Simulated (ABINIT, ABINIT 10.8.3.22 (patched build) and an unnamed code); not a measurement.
# Do two plane-wave codes agree on LiCl (Fm-3m)?

At matched settings, how closely do two programs agree for LiCl (Fm-3m)?

Main program and level: ABINIT 10.8.3.22 (patched build) and the unnamed code; LDA and many-body steps on it, plane waves.

Report form: the programs' logs are mostly left out.

The database entry behind the starting cell differs from later determinations by our own check (0.1 to 0.3 % short, probably kX units), so it need not match the best structure at ambient conditions.

### 1. The starting structure

It takes space group Fm-3m (No. 225, cubic). Conventional cell: a = 5.130 Å, b = 5.130 Å, c = 5.130 Å, α = 90.00°, β = 90.00°, γ = 90.00°. Li has 6 Cl at 2.56 Å nearest. Cl has 6 Li at 2.56 Å nearest. Farther neighbours and most contacts between anions are not listed.

Coordinates:

```cif
data_structure
_symmetry_space_group_name_H-M 'P 1'
_symmetry_Int_Tables_number 1
_cell_length_a 3.6271
_cell_length_b 3.6271
_cell_length_c 3.6271
_cell_angle_alpha 60.000
_cell_angle_beta 60.000
_cell_angle_gamma 60.000
_cell_volume 33.74
loop_
_atom_site_label
_atom_site_type_symbol
_atom_site_fract_x
_atom_site_fract_y
_atom_site_fract_z
_atom_site_occupancy
Li1 Li 0.00000 0.00000 0.00000 1
Cl2 Cl 0.50000 0.50000 0.50000 1
```

The cell and positions come from the Crystallography Open Database and are kept as given unless a step says otherwise.

### 2. Empty states on the mesh, 4×4×4 mesh, 176 bands

This step: ABINIT 10.8.3.22 (patched build); DFT, LDA, plane waves, norm-conserving pseudopotentials.

The sums over transitions need many empty states on a uniform mesh; this step solves for them.

run.abi reads:

```
acell 3*1.0 Angstrom
rprim 
  0.000000000000 2.564770000000 2.564770000000
  2.564770000000 0.000000000000 2.564770000000
  2.564770000000 2.564770000000 -0.000000000000
ntypat 2
znucl 3 17
natom 2
typat 1 2
xred 
  0.000000000000 0.000000000000 0.000000000000
  0.500000000000 0.500000000000 0.500000000000
pp_dirpath "pseudos"
pseudos "Li.upf, Cl.upf"
ecut 33
ngkpt 4 4 4
nshiftk 1
shiftk 0 0 0
kptopt 1
chksymbreak 0
iscf -2
irdden 1
istwfk *1
nband 176
nbdbuf 16
tolwfr 1e-09
nstep 60
prtvol 0
indata_prefix "in"
outdata_prefix "out"
tmpdata_prefix "tmp"
```

Launch:

```
$ abinit run.abi > log
```

This step gave:

```yaml
gap: 5.989 eV
k_of_the_valence_top: 0, 0, 0
k_of_the_conduction_bottom: 0, 0, 0
least_direct_gap: 5.989 eV
k_points_computed: 8
lowest_point_of_the_top_converged_band_above_the_valence_top: 148.2925 eV
```

On this mesh the gap is 5.989 eV.

The density comes from a self-consistent run that is not shown.

### 3. Screening, 4×4×4 mesh, 68 bands, screening to 141.5 eV

The RPA dielectric matrix is built and inverted for each q.

This step: RPA screening on LDA, plane waves, norm-conserving pseudopotentials.

Edit run.abi of step 2 so:

```diff
@@ -20,10 +20,11 @@
 chksymbreak 0
-iscf -2
-irdden 1
 istwfk *1
-nband 176
-nbdbuf 16
-tolwfr 1e-09
-nstep 60
-prtvol 0
+occopt 1
+irdwfk 1
+optdriver 3
+nband 68
+ecuteps 5.2
+inclvkb 2
+awtr 1
+symchi 1
 indata_prefix "in"
```

Launch:

```
$ abinit run.abi > log
```

This step gave:

| Quantity | Value |
| --- | --- |
| ε∞ with local fields, on this mesh, along the program's q direction | 2.996 |
| the same without local fields | 3.511 |
| plasma frequency | 20.21 eV |
| plane waves in the screening matrix | 137 |

Local fields lower ε∞ by 15 %. On a Γ-centred mesh this coarse the value itself is usually too large, while a short band sum pulls it down.

### 4. ABINIT, norm-conserving, Godby-Needs plasmon pole

The self-energy is evaluated for the states that the input lists, and the levels follow from it, in one-shot runs by the linearised quasiparticle equation.

This step: G0W0 on LDA, plane waves, norm-conserving pseudopotentials.

Edit run.abi of step 3 so:

```diff
@@ -23,8 +23,15 @@
 irdwfk 1
-optdriver 3
+optdriver 4
 nband 68
+gwcalctyp 0
+ecutsigx 33
+symsigma 1
+nkptgw 1
+kptgw 
+  0.0000000000 0.0000000000 0.0000000000
+bdgw 
+  3 9
 ecuteps 5.2
-inclvkb 2
-awtr 1
-symchi 1
+irdscr 1
+ppmodel 1
 indata_prefix "in"
```

Launch:

```
$ abinit run.abi > log
```

Numbers from this step:

- G0W0 gap on the points computed: 8.883 eV
- starting gap on the mesh: 5.989 eV
- k of the valence top: 0, 0, 0
- k of the conduction bottom: 0, 0, 0
- Z at the valence top: 0.801
- Z at the conduction bottom: 0.843
- least direct G0W0 gap on the computed points: 8.883 eV

The gap on the mesh goes from 5.99 eV to 8.88 eV, a correction of +2.89 eV.

### 5. Screening, 4×4×4 mesh, 68 bands, screening to 141.5 eV

This step: RPA screening on LDA, plane waves, norm-conserving pseudopotentials.

Edit run.abi of step 4 so:

```diff
@@ -23,15 +23,14 @@
 irdwfk 1
-optdriver 4
+optdriver 3
 nband 68
-gwcalctyp 0
-ecutsigx 33
-symsigma 1
-nkptgw 1
-kptgw 
-  0.0000000000 0.0000000000 0.0000000000
-bdgw 
-  3 9
 ecuteps 5.2
-irdscr 1
-ppmodel 1
+inclvkb 2
+awtr 1
+symchi 1
+gwcalctyp 2
+nfreqre 16
+freqremax 40 eV
+nfreqim 8
+spmeth 1
+nomegasf 120
 indata_prefix "in"
```

Launch:

```
$ abinit run.abi > log
```

This step gave:

| Quantity | Value |
| --- | --- |
| ε∞ with local fields, on this mesh, along the program's q direction | 3.004 |
| the same without local fields | 3.521 |
| plasma frequency | 20.21 eV |
| plane waves in the screening matrix | 137 |

### 6. ABINIT, norm-conserving, contour deformation

This step: G0W0 on LDA, plane waves, norm-conserving pseudopotentials.

Edit run.abi of step 5 so:

```diff
@@ -23,14 +23,14 @@
 irdwfk 1
-optdriver 3
+optdriver 4
 nband 68
+gwcalctyp 2
+ecutsigx 33
+symsigma 1
+nkptgw 1
+kptgw 
+  0.0000000000 0.0000000000 0.0000000000
+bdgw 
+  3 9
 ecuteps 5.2
-inclvkb 2
-awtr 1
-symchi 1
-gwcalctyp 2
-nfreqre 16
-freqremax 40 eV
-nfreqim 8
-spmeth 1
-nomegasf 120
+irdscr 1
 indata_prefix "in"
```

Launch:

```
$ abinit run.abi > log
```

Numbers from this step:

| Quantity | Value |
| --- | --- |
| G0W0 gap on the points computed | 8.874 eV |
| starting gap on the mesh | 5.989 eV |
| k of the valence top | 0, 0, 0 |
| k of the conduction bottom | 0, 0, 0 |
| Z at the valence top | 0.793 |
| Z at the conduction bottom | 0.839 |
| least direct G0W0 gap on the computed points | 8.874 eV |

Against G0W0 in ABINIT (4×4×4 mesh, 68 bands, screening to 141.5 eV, Godby-Needs plasmon pole), the gap moves by −0.009 eV.

### 7. The unnamed code, norm-conserving, Godby-Needs plasmon pole

This step: unnamed code; G0W0 on LDA, plane waves, norm-conserving pseudopotentials.

Now the one-shot GW correction: screening in the RPA, then the self-energy of the levels asked for.

input.yaml reads:

```yaml
crystal:
  lattice:
    - [0.0, 2.56477, 2.56477]
    - [2.56477, 0.0, 2.56477]
    - [2.56477, 2.56477, 0.0]
  atoms:
    - { symbol: Li, position: [0.0, 0.0, 0.0] }
    - { symbol: Cl, position: [0.5, 0.5, 0.5] }
kpoints:
  mp_grid: { grid: [4, 4, 4] }
hamiltonian:
  xc: lda
  pseudopotentials: { kind: nc, accuracy: standard }
scf:
  occupations: { method: fixed }
gw:
  n_empty_bands: 63
  ecut_chi: 141.5
  qp_bands: [v2, c2]
  qp_kpoints: [[0.0, 0.0, 0.0]]
  screening: { model: godby_needs }
  pair_densities: pseudo
  plasmon_pole_fit_frequency: 20.2148
basis:
  ecutwfc: 897.98
```

Launch:

```
$ dft run input.yaml --threads 1 --pin off --max-ram 1382MiB --backend cpu --events-out ev --progress --plain --runs-dir out
```

Run time: 3.6 s. Hardware: 1 thread; peak memory 0.29 GiB.

This step gave:

- G0W0 gap on the points computed: 8.875 eV
- starting gap on the mesh: 5.984 eV
- Z at the valence top: 0.7992
- Z at the conduction bottom: 0.8411
- k of the valence top: 0, 0, 0
- k of the conduction bottom: 0, 0, 0
- gap by the linearised equation: 8.905 eV

Against G0W0 in ABINIT (4×4×4 mesh, 68 bands, screening to 141.5 eV, Godby-Needs plasmon pole), the gap moves by −0.008 eV.

### 8. The unnamed code, PAW, contour deformation

This step: G0W0 on LDA, plane waves, PAW.

input.yaml, the sections that differ from step 7:

```yaml
hamiltonian:
  xc: lda
gw:
  n_empty_bands: 63
  ecut_chi: 141.5
  qp_bands: [v2, c2]
  qp_kpoints: [[0.0, 0.0, 0.0]]
  screening: { model: contour_deformation }
# crystal, kpoints, scf: as in step 7
# basis: removed
```

The job ended after 2.2 s (1 thread; peak memory 0.26 GiB).

This step gave:

```
G0W0 gap on the points computed : 8.550 eV
starting gap on the mesh        : 5.981 eV
Z at the valence top            : 0.7947
Z at the conduction bottom      : 0.8380
k of the valence top            : 0, 0, 0
k of the conduction bottom      : 0, 0, 0
gap by the linearised equation  : 8.580 eV
```

Against G0W0 in ABINIT (4×4×4 mesh, 68 bands, screening to 141.5 eV, contour deformation), the gap moves by −0.324 eV.

### 9. The unnamed code, norm-conserving, contour deformation

This step: G0W0 on LDA, plane waves, norm-conserving pseudopotentials.

Edit input.yaml of step 8 so:

```diff
@@ -12,2 +12,3 @@
   xc: lda
+  pseudopotentials: { kind: nc, accuracy: standard }
 scf:
@@ -20 +21,4 @@
   screening: { model: contour_deformation }
+  pair_densities: pseudo
+basis:
+  ecutwfc: 897.98
```

It took 3.8 s on 1 thread; peak memory 0.26 GiB.

Numbers from this step:

* G0W0 gap on the points computed: 8.881 eV
* starting gap on the mesh: 5.984 eV
* k of the valence top: 0, 0, 0
* k of the conduction bottom: 0, 0, 0
* gap by the linearised equation: 8.923 eV

Against G0W0 in ABINIT (4×4×4 mesh, 68 bands, screening to 141.5 eV, contour deformation), the gap moves by +0.007 eV.

### 10. The runs together

Times are wall times on the hardware named with each run, good to a factor of about two.

```csv
run,mesh,bands,screening cutoff (eV),DFT gap (eV),gap on the mesh (eV),direct (eV),ε∞ used,time
"ABINIT, norm-conserving, Godby-Needs plasmon pole",4×4×4,68,141.5,5.989,8.883,8.883,3.00,-
"ABINIT, norm-conserving, contour deformation",4×4×4,68,141.5,5.989,8.874,8.874,3.00,-
"unnamed code, norm-conserving, Godby-Needs plasmon pole",4×4×4,68,141.5,5.984,8.875,-,3.00,3.6 s
"unnamed code, PAW, contour deformation",4×4×4,68,141.5,5.981,8.550,-,3.00,2.2 s
"unnamed code, norm-conserving, contour deformation",4×4×4,68,141.5,5.984,8.881,-,3.00,3.8 s
```

### 11. Results

```
ABINIT, norm-conserving, Godby-Needs plasmon pole : 8.883 eV
ABINIT, norm-conserving, contour deformation      : 8.874 eV
unnamed code, norm-conserving, Godby-Needs plasmon pole : 8.875 eV
unnamed code, PAW, contour deformation                  : 8.550 eV
unnamed code, norm-conserving, contour deformation      : 8.881 eV
known limits                                      : not at the basis limit; coarse k mesh
```

**Reading.** The unnamed code, norm-conserving, Godby-Needs plasmon pole lies −0.008 eV from ABINIT, norm-conserving, Godby-Needs plasmon pole; the starts differ by −0.005 eV and the shifts by −0.003 eV. The unnamed code solves the quasiparticle equation for its root while ABINIT linearises it; linearised, the unnamed code gives 8.905 eV, +0.022 eV from ABINIT. The unnamed code, PAW, contour deformation lies −0.324 eV from ABINIT, norm-conserving, contour deformation; the starts differ by −0.008 eV and the shifts by −0.317 eV. The unnamed code solves the quasiparticle equation for its root while ABINIT linearises it; linearised, the unnamed code gives 8.580 eV, −0.294 eV from ABINIT. The unnamed code, norm-conserving, contour deformation lies +0.007 eV from ABINIT, norm-conserving, contour deformation; the starts differ by −0.005 eV and the shifts by +0.012 eV. The unnamed code solves the quasiparticle equation for its root while ABINIT linearises it; linearised, the unnamed code gives 8.923 eV, +0.049 eV from ABINIT. Rows with PAW differ in potentials and in the treatment of core-valence exchange; only pairs with norm-conserving files and the same frequency model test the programs themselves. The unnamed code builds its density on the GW mesh itself and its time holds the whole chain; ABINIT read a density from a denser mesh. Bands and cutoff are finite, so the gap is not at the basis limit. The miss can reach some tenths of an eV and take either sign; the mesh is an error of its own. In the G0W0 runs levels were corrected at 1 k point alone, so a gap called «on the mesh» is the least over those, and an edge elsewhere would be missed. The 4×4×4 mesh is coarse for this cell (its supercell is 15 Å along the shortest edge). The RPA ε∞ on it, from the LDA start, is 3.00; such meshes misread the long-range screening, most where the gap is narrow.

[Paths, hosts, dates, memory and timing lines, banners, echoed tables and standing remarks are left out of the program output.]

[Logs are printed without paths, hosts, clocks, repeated set-up lines and the standing remarks that a program may print on its own settings, such as how far it seeks lower states.]

[Runs of the session that timed out or met a known fault of the program may be left out.]

[Hosts, paths, dates, database ids (printed as entryN), source tags and the programs' standing remarks are cut or masked in the printed files.]

[G0W0 gaps are taken among the corrected bands and points alone; a level outside them can change the order at an edge.]

[Where the unnamed code stands beside ABINIT at settings called matched, ABINIT's density can come from a denser mesh and the files from another edition; pairs whose starting gaps differed by over 0.03 eV were left out, so agreement reads better than it is.]
